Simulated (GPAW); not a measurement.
# CaF2 (Fluorite): accuracy against cost in an optics calculation

Aim: the local-field cutoff that the static response and the spectrum of CaF2 (Fluorite) need.

Main program and level: GPAW 26.7.0; DFT, PBE, plane-wave PAW (GPAW data sets), scalar-relativistic, RPA, optical limit.

### 1. Starting point

It takes space group Fm-3m (No. 225, cubic). The conventional cell has a = 5.462 Å, b = 5.462 Å, c = 5.462 Å, α = 90.00°, β = 90.00°, γ = 90.00°. Nearest to Ca lie 8 F at 2.37 Å. Nearest to F lie 4 Ca at 2.37 Å. Farther neighbours and most contacts between anions are not listed.

### 2. Ground state

First the ground state: is it a metal or has it a gap?

gs.py

```python
from ase import Atoms
from ase.dft.bandgap import bandgap
from gpaw import GPAW, PW, FermiDirac

atoms = Atoms(['Ca', 'F', 'F'],
              cell=[[0.000000000000, 2.731000000000, 2.731000000000],
                    [2.731000000000, 0.000000000000, 2.731000000000],
                    [2.731000000000, 2.731000000000, 0.000000000000]],
              scaled_positions=[[0.000000000000, 0.000000000000, 0.000000000000],
                                [0.750000000000, 0.750000000000, 0.750000000000],
                                [0.250000000000, 0.250000000000, 0.250000000000]],
              pbc=[True, True, True])
atoms.calc = GPAW(mode=PW(550), xc='PBE', kpts={'size': (8, 8, 8), 'gamma': True},
                  occupations=FermiDirac(0.05), maxiter=150, txt='gs.txt')
print('energy (eV)', atoms.get_potential_energy())
print('Fermi level (eV)', atoms.calc.get_fermi_level())
print('valence electrons', atoms.calc.get_number_of_electrons())
print('gap (eV)', bandgap(atoms.calc, output=None)[0])
print('direct gap (eV)', bandgap(atoms.calc, direct=True, output=None)[0])
atoms.calc.write('gs.gpw')
```

Launch:

```
> OMP_NUM_THREADS=1 python gs.py
```

Numbers of over 12 decimals in the logs are rounded to 6 here.

The log of the run:

```text
__  _  _
 | _ |_)|_||  |
 |__||  | ||/\| - 26.7.0

Versions:
  Python: 3.12.14
  ASE:    3.29.0
  Numpy:  2.5.5
  Scipy:  1.18.1
  Libxc:  7.0.0

Input parameters:
  mode=PW(ecut=550.0),
  kpts=MonkhorstPack(size=(8, 8, 8), gamma=True),
  maxiter=150,
  occupations=Occupations(name='fermi-dirac', width=0.05, fixmagmom=False),
  xc=XC(name='PBE')

Diagonalizing LCAO Hamiltonian
Converting LCAO to pw mode

[...]
|         11 |         0.708 |     2.000 |
|         12 |         8.247 |     0.000 |

Gap: 7.278 eV
Transition (v -> c):
  (s=0, k=24, n=11, [0.50, 0.50, 0.00]) -> (s=0, k=0, n=12, [0.00, 0.00, 0.00])
Direct/indirect transitions are different
Direct gap: 7.538 eV
Transition at: (s=0, k=0, n=11, [0.00, 0.00, 0.00])

--- standard output ---
energy (eV) -17.246628
Fermi level (eV) 3.257821
valence electrons 24.0
gap (eV) 7.277998
direct gap (eV) 7.538480
[key lines of the parts left out:]
Converged in 9 steps
Free energy:     -17.246628
dipole moment: (-18.015351, -18.015351, -18.015351)  # |e|*Ang
```

Wall time 12 s (1 thread of Arm Neoverse V1, shared host); peak memory 0.14 GiB.

There is a gap, 7.28 eV on this mesh (points off the mesh can give less), so no carriers' term is needed.

### 3. Bands for the response

The response needs many more empty bands than the density does.

nscf.py

```python
from ase.dft.bandgap import bandgap
from gpaw import GPAW, FermiDirac

calc = GPAW('gs.gpw').fixed_density(kpts={'size': (10, 10, 10), 'gamma': True}, nbands=43, convergence={'bands': 37},
                                    occupations=FermiDirac(0.001), txt='nscf.txt')
print('gap (eV)', bandgap(calc, output=None)[0])
print('direct gap (eV)', bandgap(calc, direct=True, output=None)[0])
print('top band over the Fermi level (eV)', min(calc.get_eigenvalues(kpt=k)[36] for k in range(len(calc.get_ibz_k_points()))) - calc.get_fermi_level())
calc.write('full.gpw', mode='all')
```

Launch:

```
> OMP_NUM_THREADS=1 python nscf.py
```

The log of the run:

```text
Diagonalizing LCAO Hamiltonian
Converting LCAO to pw mode
convergence criteria:
- Maximum integral of absolute [eigenst]ate change: 4e-08 eV^2 / valence electron
maximum number of iterations: 150

SCF iterations
|iter     |      energy | eigst |  dens |
|iter:   1||             | +3.56 |       |
|iter:   2||             | +2.06 |       |
|iter:   3||             | +1.10 |       |
[...]
|iter:  10||             | -5.79 |       |
|iter:  11||             | -6.77 |       |
|iter:  12||             | -7.50c|       |
SCF steps: 12
  __  _  _
 | _ |_)|_||  |
 |__||  | ||/\| - 26.7.0

Versions:
  Python: 3.12.14
  ASE:    3.29.0
  Numpy:  2.5.5
  Scipy:  1.18.1
  Libxc:  7.0.0

Input parameters:
  mode=PW(ecut=550.0),
  convergence={'bands': 37},
  gpts=array([21, 21, 21]),
  kpts=MonkhorstPack(size=(10, 10, 10), gamma=True),
  maxiter=150,
  nbands=43,
  occupations=Occupations(name='fermi-dirac', width=0.001, fixmagmom=False),
  parallel={},
  xc=XC(name='PBE')

--- standard output ---
gap (eV) 7.277998
direct gap (eV) 7.538480
top band over the Fermi level (eV) 34.360297
```

The job ended after 66 s (1 thread; peak memory 0.19 GiB).

### 4. Dielectric function, RPA

Transitions between filled and empty bands, summed over the zone, give the optical response, so mesh, band count and broadening shape it.

The induced potential is part of this response.

df.py

```python
from gpaw.response.df import DielectricFunction

df = DielectricFunction('full.gpw', frequencies={'type': 'nonlinear', 'domega0': 0.03, 'omega2': 8},
                        ecut=70,
                        eta=0.12,
                        nbands=37,
                        txt='df.txt')
for direction in ['x']:
    df.get_dielectric_function(xc='RPA', direction=direction, filename=f'df_{direction}.csv')
```

Launch:

```
> OMP_NUM_THREADS=1 python df.py
```

The log of the run:

```text
Using integrator: PointIntegrator
NonLinearFrequencyDescriptor(from 0.000 to 77.231 eV, 516 points)
Nonperiodic BCs:  [False False False]
Using integrator: PointIntegrator
NonLinearFrequencyDescriptor(from 0.000 to 77.231 eV, 516 points)
Nonperiodic BCs:  [False False False]

Calculating chi0 body with:
    Ground state adapter containing:
    Number of spins: 1
    Number of kpoints: 1000
    Number of irreducible kpoints: 47
    Number of completely occupied states: 12
    Number of partially occupied states: 12

    Linear response parametrization:
    q_c: [0.0, 0.0, 0.0]
[...]
Calculating chi0 optical extensions with:
    Ground state adapter containing:
    Number of spins: 1
    Number of kpoints: 1000
    Number of irreducible kpoints: 47
    Number of completely occupied states: 12
    Number of partially occupied states: 12

    Linear response parametrization:
    Number of frequency points: 516
    Planewave cutoff: 70.0
    Number of bands: 37
    Number of planewaves: 59
    Broadening (eta): 0.12
Integrating chi0 head and wings.

Symmetries of q_c:
    Direct symmetries (Uq -> q): 48
    Indirect symmetries (TUq -> q): 0
In total 48 allowed symmetries.

47 groups of equivalent kpoints. 95.3% reduction.

Integral kind: spectral function wings
```

Wall time 12 s (1 thread); peak memory 0.28 GiB.

Values under the direct gap are tails of Lorentzian lines. The Im ε, E ∥ x by photon energy; read off at these points:

| photon energy (eV) | Im ε, E ∥ x |
| --- | --- |
| 0.00 | 0 |
| 0.50 | 8.5e-4 |
| 1.00 | 0.00171 |
| 1.50 | 0.00263 |
| 2.00 | 0.00362 |
| 2.50 | 0.00471 |
| 3.00 | 0.00596 |
| 3.50 | 0.00742 |
| 4.00 | 0.00917 |
| 4.50 | 0.0113 |
| 5.00 | 0.0141 |
| 5.50 | 0.0179 |
| 6.00 | 0.0233 |
| 6.50 | 0.0317 |
| 7.00 | 0.0482 |
| 7.50 | 0.127 |
| 8.00 | 0.349 |
| 8.50 | 0.666 |
| 9.00 | 0.742 |
| 9.50 | 1.71 |
| 10.00 | 3.69 |
| 10.50 | 4.18 |
| 10.74 | 4.22 |
| 11.00 | 3.25 |
| 11.50 | 2.48 |
| 12.00 | 2.06 |
| 12.50 | 1.42 |
| 13.00 | 0.718 |
| 13.50 | 0.344 |

The Im ε, E ∥ x has its highest peak at 10.7 eV. 

### 5. Local-field cutoff

This series holds local fields. The dielectric matrix grows with this cutoff, and its cost grows faster.

Edit df.py of step 4 so:

```diff
@@ -3,3 +3,3 @@
 df = DielectricFunction('full.gpw', frequencies={'type': 'nonlinear', 'domega0': 0.03, 'omega2': 8},
-                        ecut=70,
+                        ecut=20,
                         eta=0.12,
```

The other runs of the series differ from it in this setting alone.

| local-field cutoff | electronic dielectric constant ε∞, mean over x, y and z (by symmetry where fewer were run) | against the last (%) | main peak (eV) | curve against the last (%) | time | memory (GiB) |
| --- | --- | --- | --- | --- | --- | --- |
| 20 eV | 2.248 | +5.26 | 10.45 | 12.1 | 78 s | 0.2 |
| 35 eV | 2.234 | +4.63 | 10.72 | 8.9 | 79 s | 0.2 |
| 50 eV | 2.185 | +2.32 | 10.72 | 8.3 | 78 s | 0.21 |
| 70 eV | 2.16 | +1.12 | 10.73 | 6.0 | 78 s | 0.28 |
| 90 eV | 2.16 | +1.12 | 10.73 | 6.0 | 80 s | 0.3 |
| 110 eV | 2.144 | +0.38 | 10.73 | 2.9 | 85 s | 0.5 |
| 140 eV | 2.142 | +0.28 | 10.73 | 1.7 | 92 s | 0.86 |
| 180 eV | 2.14 | +0.23 | 10.73 | 1.2 | 1.8 min | 1.4 |
| 230 eV | 2.136 | +0.00 | 10.73 | 0.0 | 2.3 min | 2.8 |

The curve's departure is the area between Im ε of a run and of the last, over the area under the last, as far as both reach. Times are for 1 thread of Arm Neoverse V1, shared host, the bands' step included.

The runs together. The Im ε by photon energy; read off at these points:

| photon energy (eV) | 20 eV | 90 eV | 230 eV |
| --- | --- | --- | --- |
| 0.00 | 0 | 0 | 0 |
| 0.50 | 9.1e-4 | 8.5e-4 | 8.1e-4 |
| 1.00 | 0.00185 | 0.00171 | 0.00164 |
| 1.50 | 0.00284 | 0.00263 | 0.00251 |
| 2.00 | 0.00390 | 0.00362 | 0.00346 |
| 2.50 | 0.00508 | 0.00471 | 0.00450 |
| 3.00 | 0.00643 | 0.00596 | 0.00568 |
| 3.50 | 0.00800 | 0.00742 | 0.00706 |
| 4.00 | 0.00988 | 0.00917 | 0.00872 |
| 4.50 | 0.0122 | 0.0113 | 0.0108 |
| 5.00 | 0.0152 | 0.0141 | 0.0134 |
| 5.50 | 0.0193 | 0.0179 | 0.0168 |
| 6.00 | 0.0250 | 0.0232 | 0.0218 |
| 6.50 | 0.0341 | 0.0316 | 0.0294 |
| 7.00 | 0.0516 | 0.0481 | 0.0441 |
| 7.50 | 0.133 | 0.126 | 0.112 |
| 8.00 | 0.362 | 0.346 | 0.304 |
| 8.50 | 0.694 | 0.661 | 0.571 |
| 9.00 | 0.796 | 0.735 | 0.628 |
| 9.50 | 1.97 | 1.69 | 1.49 |
| 10.00 | 4.13 | 3.69 | 3.38 |
| 10.50 | 4.49 | 4.24 | 4.18 |
| 10.74 | 4.40 | 4.26 | 4.26 |
| 11.00 | 3.29 | 3.28 | 3.23 |
| 11.50 | 2.62 | 2.48 | 2.42 |
| 12.00 | 2.13 | 2.04 | 2.10 |
| 12.50 | 1.37 | 1.43 | 1.57 |
| 13.00 | 0.699 | 0.718 | 0.780 |
| 13.50 | 0.338 | 0.345 | 0.370 |

From 110 eV on, the result stays within 1 % of the last run, at 60 % of its time. The whole curve is within 5 % from 110 eV on.

### 6. Summary of results

- local-field cutoff: 110 eV (2.144, 85 s)

Settings that hold the static response within 1 %: local-field cutoff: 110 eV. The cheapest run is off by 5.3 %. For the whole curve within 5 %: local-field cutoff: 110 eV. The other settings weren't varied here. Convergence concerns the numerics only. Excitons and phonon-assisted transitions are missing; PBE gaps are as a rule too small, which pulls the onset down and ε∞ up. The sum runs over mesh points, so small or evenly spaced maxima can still be ripples of the mesh. In this version of GPAW the matrix elements of the optical limit are incomplete, which can lower ε − 1 by up to a tenth where first-row anions or d states rule, and shift it by more in d metals.

[Machine, clock and banner lines and Python warnings are left out of the logs.]

[Logs are printed without paths, hosts, clocks, repeated set-up lines and the standing remarks that a program may print on its own settings, such as how far it seeks lower states.]

[Hosts, paths, dates, database ids (printed as entryN), source tags and the programs' standing remarks are cut or masked in the printed files.]
